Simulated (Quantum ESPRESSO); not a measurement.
# Moments of FeBiO3 from a parallel start

Does FeBiO3 keep a moment from a parallel start?

Main program and level: Quantum ESPRESSO 7.5; PBE with U = 4.5 eV on Fe d (ortho-atomic projectors); plane waves with GBRV 1.5 PBE potentials, no spin-orbit coupling.

### 1. Starting point

It takes space group R-3m (No. 166, trigonal). The conventional cell has a = 5.569 Å, b = 5.569 Å, c = 6.893 Å, α = 90.00°, β = 90.00°, γ = 120.00°. Nearest to Fe lie 6 O at 1.98 Å. Nearest to Bi lie 12 O at 2.78 to 2.80 Å. O has 2 Fe at 1.98 Å and 4 Bi at 2.78 to 2.80 Å nearest. Farther neighbours and most contacts between anions are not listed.

Structure file:

```cif
data_structure
_symmetry_space_group_name_H-M 'P 1'
_symmetry_Int_Tables_number 1
_cell_length_a 3.9520
_cell_length_b 3.9520
_cell_length_c 3.9520
_cell_angle_alpha 89.600
_cell_angle_beta 89.600
_cell_angle_gamma 89.600
_cell_volume 61.72
loop_
_atom_site_label
_atom_site_type_symbol
_atom_site_fract_x
_atom_site_fract_y
_atom_site_fract_z
_atom_site_occupancy
Fe1 Fe 0.50000 0.50000 0.50000 1
Bi2 Bi 0.00000 0.00000 0.00000 1
O3 O 0.00000 0.50000 0.50000 1
O4 O 0.50000 0.00000 0.50000 1
O5 O 0.50000 0.50000 0.00000 1
```

The cell comes from the Crystallography Open Database.

### 2. Run 1, typed as ferro +

The signs are those of the starting moments on the seeded atoms, the atoms that are given a moment.

The input, pw.in:

```
&CONTROL
  calculation = 'scf'
  prefix = 'pwscf'
  outdir = './tmp'
  pseudo_dir = './pseudo'
  disk_io = 'nowf'
/
&SYSTEM
  ibrav = 0
  nat = 5
  ntyp = 3
  ecutwfc = 40
  ecutrho = 280
  nbnd = 36
  occupations = 'smearing'
  smearing = 'fd'
  degauss = 0.00734986
  nspin = 2
  starting_magnetization(1) = 0.25
  starting_magnetization(2) = 0
  starting_magnetization(3) = 0
/
&ELECTRONS
  conv_thr = 1d-08
  electron_maxstep = 150
  mixing_beta = 0.3
/
ATOMIC_SPECIES
Fe     55.8450 fe_pbe_v1.5.uspp.F.UPF
Bi    208.9804 bi_pbe_v1.uspp.F.UPF
O      15.9990 o_pbe_v1.2.uspp.F.UPF
CELL_PARAMETERS angstrom
   2.7847143978    1.6077556072    2.2975621059
  -2.7847143978    1.6077556072    2.2975621059
   0.0000000000   -3.2155112143    2.2975621059
ATOMIC_POSITIONS crystal
Fe      0.5000000000    0.5000000000    0.5000000000
Bi      0.0000000000    0.0000000000    0.0000000000
O       0.0000000000    0.5000000000    0.5000000000
O       0.5000000000    0.0000000000    0.5000000000
O       0.5000000000    0.5000000000    0.0000000000
K_POINTS automatic
6 6 6 0 0 0
HUBBARD {ortho-atomic}
U Fe-3d 4.5000
```

The run is started by

```bash
$ OMP_NUM_THREADS=1 mpirun -n 2 pw.x -nk 2 -in pw.in > pw.out
```

The log of the run:

```text
Program PWSCF v.7.5 starts

     Message from routine setup:
     using ibrav=0 with symmetry is DISCOURAGED, use correct ibrav instead

     K-points division:     npool     =       2
     Subspace diagonalization in iterative solution of the eigenvalue problem:

     G-vector sticks info
     --------------------
     sticks:   dense  smooth     PW     G-vecs:    dense   smooth      PW
     Sum        1237     709    221                32891    14159    2493

     Using Slab Decomposition

     bravais-lattice index     =            0
     lattice parameter (alat)  =       7.4682  a.u.
     unit-cell volume          =     416.5008 (a.u.)^3
     number of atoms/cell      =            5
     number of atomic types    =            3
     number of electrons       =        49.00
     number of Kohn-Sham states=           36
     kinetic-energy cutoff     =      40.0000  Ry
     charge density cutoff     =     280.0000  Ry
     scf convergence threshold =      1.0E-08
     mixing beta               =       0.3000
     number of iterations used =            8  plain     mixing
     Exchange-correlation= SLA  PW   PBE  PBE
                           (   1   4   3   4   0   0   0)
     Hubbard projectors: ortho-atomic
     Hubbard parameters of DFT+U (Dudarev formulation) in eV:
     U(Fe-3d) =  4.5000

     Internal variables: lda_plus_u =T, lda_plus_u_kind = 0

     Internal variables: orbital_resolved =F, hub_pot_fix =F, apply_U = F

     celldm(1)=   7.468198  celldm(2)=   0.000000  celldm(3)=   0.000000
     celldm(4)=   0.000000  celldm(5)=   0.000000  celldm(6)=   0.000000

     crystal axes: (cart. coord. in units of alat)
               a(1) = (   0.704634   0.406821   0.581367 )
               a(2) = (  -0.704634   0.406821   0.581367 )
               a(3) = (   0.000000  -0.813642   0.581367 )

     reciprocal axes: (cart. coord. in units 2 pi/alat)
               b(1) = (  0.709588  0.409681  0.573361 )
               b(2) = ( -0.709588  0.409681  0.573361 )
               b(3) = (  0.000000 -0.819362  0.573361 )

     PseudoPot. # 1 for Fe read from file:
     fe_pbe_v1.5.uspp.F.UPF
     Pseudo is Ultrasoft + core correction, Zval = 16.0
     Generated by new atomic code, or converted to UPF format
     Using radial grid of  861 points,  6 beta functions with:
                l(1) =   0
                l(2) =   0
                l(3) =   1
                l(4) =   1
                l(5) =   2
                l(6) =   2
     Q(r) pseudized with  8 coefficients,  rinner =    1.000   1.000   1.000
                                                       1.000   1.000

     PseudoPot. # 2 for Bi read from file:
     bi_pbe_v1.uspp.F.UPF
     Pseudo is Ultrasoft + core correction, Zval = 15.0
     Generated by new atomic code, or converted to UPF format
     Using radial grid of  899 points,  6 beta functions with:
                l(1) =   0
                l(2) =   0
                l(3) =   1
                l(4) =   1
                l(5) =   2
                l(6) =   2
     Q(r) pseudized with  6 coefficients,  rinner =    1.000   1.000   1.000
                                                       1.000   1.000

     PseudoPot. # 3 for O  read from file:
     o_pbe_v1.2.uspp.F.UPF
     Pseudo is Ultrasoft + core correction, Zval =  6.0
     Generated by new atomic code, or converted to UPF format
     Using radial grid of  737 points,  5 beta functions with:
                l(1) =   0
                l(2) =   0
                l(3) =   1
                l(4) =   1
                l(5) =   2
     Q(r) pseudized with  8 coefficients,  rinner =    0.900   0.900   0.900
                                                       0.900   0.900

     atomic species   valence    mass     pseudopotential
     Fe               16.00    55.84500     Fe( 1.00)
     Bi               15.00   208.98040     Bi( 1.00)
     O                 6.00    15.99900     O ( 1.00)

     Starting magnetic structure
     atomic species   magnetization
     Fe              0.250
     Bi              0.000
     O               0.000

     12 Sym. Ops., with inversion, found

   Cartesian axes

     site n.     atom                  positions (alat units)
         1        Fe     tau(   1) = (   0.0000000   0.0000000   0.8720504  )
         2        Bi     tau(   2) = (   0.0000000   0.0000000   0.0000000  )
         3        O      tau(   3) = (  -0.3523171  -0.2034104   0.5813669  )
         4        O      tau(   4) = (   0.3523171  -0.2034104   0.5813669  )
         5        O      tau(   5) = (   0.0000000   0.4068208   0.5813669  )

     number of k points=    32  Fermi-Dirac smearing, width (Ry)=  0.0073
                       cart. coord. in units 2pi/alat
        k(    1) = (   0.0000000   0.0000000   0.0000000), wk =   0.0046296
        k(    2) = (   0.0000000  -0.1365603   0.0955602), wk =   0.0277778
        k(    3) = (   0.0000000  -0.2731206   0.1911205), wk =   0.0277778
        k(    4) = (  -0.0000000   0.4096808  -0.2866807), wk =   0.0138889
        k(    5) = (  -0.1182647  -0.0682801   0.1911205), wk =   0.0277778
        [... 27 further k-points ...]

     Dense  grid:    32891 G-vectors     FFT dimensions: (  40,  40,  40)

     Smooth grid:    14159 G-vectors     FFT dimensions: (  32,  32,  32)

     Check: negative core charge=   -0.000020
     Generating pointlists ...
     new r_m :   0.2062 (alat units)  1.5403 (a.u.) for type    1
     new r_m :   0.2907 (alat units)  2.1707 (a.u.) for type    2
     new r_m :   0.2062 (alat units)  1.5403 (a.u.) for type    3

     Initial potential from superposition of free atoms

     starting charge      46.9999, renormalised to      49.0000

     negative rho (up, down):  2.272E-02 2.272E-02

     STARTING HUBBARD OCCUPATIONS:

     =================== HUBBARD OCCUPATIONS ===================
     ------------------------ ATOM    1 ------------------------
     Tr[ns(  1)] (up, down, total) =   5.00000  0.00000  5.00000
     Atomic magnetic moment for atom   1 =   5.00000
     [... lines left out ...]
     Number of occupied Hubbard levels =    5.0000

     Atomic wfc used for Hubbard projectors are orthogonalized

     Starting wfcs are   34 randomized atomic wfcs +    2 random wfcs

     Self-consistent Calculation

     iteration #  1     ecut=    40.00 Ry     beta= 0.30
     Davidson diagonalization with overlap
     ethr =  1.00E-02,  avg # of iterations =  5.2

     =================== HUBBARD OCCUPATIONS ===================
     ------------------------ ATOM    1 ------------------------
     Tr[ns(  1)] (up, down, total) =   4.89901  0.28143  5.18044
     Atomic magnetic moment for atom   1 =   4.61758
     [... lines left out ...]
     Number of occupied Hubbard levels =    5.1804

     negative rho (up, down):  2.144E-02 2.142E-02

     total energy              =    -532.02470512 Ry
     estimated scf accuracy    <       1.89308042 Ry

     total magnetization       =     4.94 Bohr mag/cell
     absolute magnetization    =     4.94 Bohr mag/cell

     iteration #  2     ecut=    40.00 Ry     beta= 0.30
     Davidson diagonalization with overlap
     ethr =  3.86E-03,  avg # of iterations =  1.7

     negative rho (up, down):  2.110E-02 2.104E-02

     total energy              =    -532.30409409 Ry
     estimated scf accuracy    <       0.17952482 Ry

     total magnetization       =     4.87 Bohr mag/cell
     absolute magnetization    =     4.87 Bohr mag/cell

     iteration #  3     ecut=    40.00 Ry     beta= 0.30
     Davidson diagonalization with overlap
     ethr =  3.66E-04,  avg # of iterations =  2.6

     negative rho (up, down):  2.076E-02 2.065E-02

     total energy              =    -532.30328335 Ry
     estimated scf accuracy    <       0.05353993 Ry

     total magnetization       =     4.94 Bohr mag/cell
     absolute magnetization    =     4.95 Bohr mag/cell

     [... further iterations left out ...]

     iteration #  8     ecut=    40.00 Ry     beta= 0.30
     Davidson diagonalization with overlap
     ethr =  9.09E-08,  avg # of iterations =  2.0

     negative rho (up, down):  2.078E-02 2.072E-02

     total energy              =    -532.31337028 Ry
     estimated scf accuracy    <       0.00000320 Ry

     total magnetization       =     4.96 Bohr mag/cell
     absolute magnetization    =     4.96 Bohr mag/cell

     iteration #  9     ecut=    40.00 Ry     beta= 0.30
     Davidson diagonalization with overlap
     ethr =  6.52E-09,  avg # of iterations =  2.8

     negative rho (up, down):  2.078E-02 2.073E-02

     total energy              =    -532.31337148 Ry
     estimated scf accuracy    <       0.00000062 Ry

     total magnetization       =     4.96 Bohr mag/cell
     absolute magnetization    =     4.96 Bohr mag/cell

     iteration # 10     ecut=    40.00 Ry     beta= 0.30
     Davidson diagonalization with overlap
     ethr =  1.26E-09,  avg # of iterations =  2.3

     negative rho (up, down):  2.078E-02 2.073E-02

     total energy              =    -532.31337190 Ry
     estimated scf accuracy    <       0.00000007 Ry

     total magnetization       =     4.96 Bohr mag/cell
     absolute magnetization    =     4.96 Bohr mag/cell

     iteration # 11     ecut=    40.00 Ry     beta= 0.30
     Davidson diagonalization with overlap
     ethr =  1.35E-10,  avg # of iterations =  2.5

     negative rho (up, down):  2.078E-02 2.073E-02

     Magnetic moment per site  (integrated on atomic sphere of radius R)
     atom   1 (R=0.206)  charge= 12.9395  magn=  3.9957
     atom   2 (R=0.291)  charge= 11.7660  magn=  0.0073
     atom   3 (R=0.206)  charge=  5.3987  magn=  0.1810
     atom   4 (R=0.206)  charge=  5.3987  magn=  0.1810
     atom   5 (R=0.206)  charge=  5.3987  magn=  0.1810

     End of self-consistent calculation

     =================== HUBBARD OCCUPATIONS ===================
     ------------------------ ATOM    1 ------------------------
     Tr[ns(  1)] (up, down, total) =   4.97428  0.69425  5.66854
     Atomic magnetic moment for atom   1 =   4.28003
     [... lines left out ...]
     Number of occupied Hubbard levels =    5.6685

     [... lines left out ...]
     the Fermi energy is    12.7908 ev

!    total energy              =    -532.31337202 Ry
     estimated scf accuracy    <          1.0E-08 Ry
     smearing contrib. (-TS)   =      -0.00094519 Ry
     internal energy E=F+TS    =    -532.31242683 Ry

     The total energy is F=E-TS. E is the sum of the following terms:
     one-electron contribution =    -212.02545952 Ry
     hartree contribution      =     137.04531512 Ry
     xc contribution           =    -115.74346344 Ry
     ewald contribution        =    -341.68799938 Ry
     Hubbard energy            =       0.09918038 Ry

     total magnetization       =     4.96 Bohr mag/cell
     absolute magnetization    =     4.96 Bohr mag/cell

     convergence has been achieved in  11 iterations

=------------------------------------------------------------------------------=
   JOB DONE.
=------------------------------------------------------------------------------=
```

Wall time 30 s (2 MPI ranks of Intel Xeon Platinum 8559C (Emerald Rapids), shared host); peak memory 0.32 GiB.

Spin moment in the atom's sphere by atom:

```
atom  spin moment in the atom's sphere (μB)
 Fe1                                   4.00
 Bi2                                   0.01
  O3                                   0.18
  O4                                   0.18
  O5                                   0.18
```

This step gave:

```
smearing term TS       : 0.01286 eV
magnetization          : 4.958 μB
absolute magnetization : 4.963 μB
final state            : ferromagnetic
```

(Continued in part 2 of 2.)

[Logs and program files are shortened in this print: banners, set-up blocks, solver, clock and traceback lines can be left out without a mark of their own.]

[Logs are printed without paths, hosts, clocks, repeated set-up lines and the standing remarks that a program may print on its own settings, such as how far it seeks lower states.]

[Hosts, paths, dates, database ids (printed as entryN), source tags and the programs' standing remarks are cut or masked in the printed files.]

[Where a cell is said to come from a database of computed structures, the database is the Materials Project.]
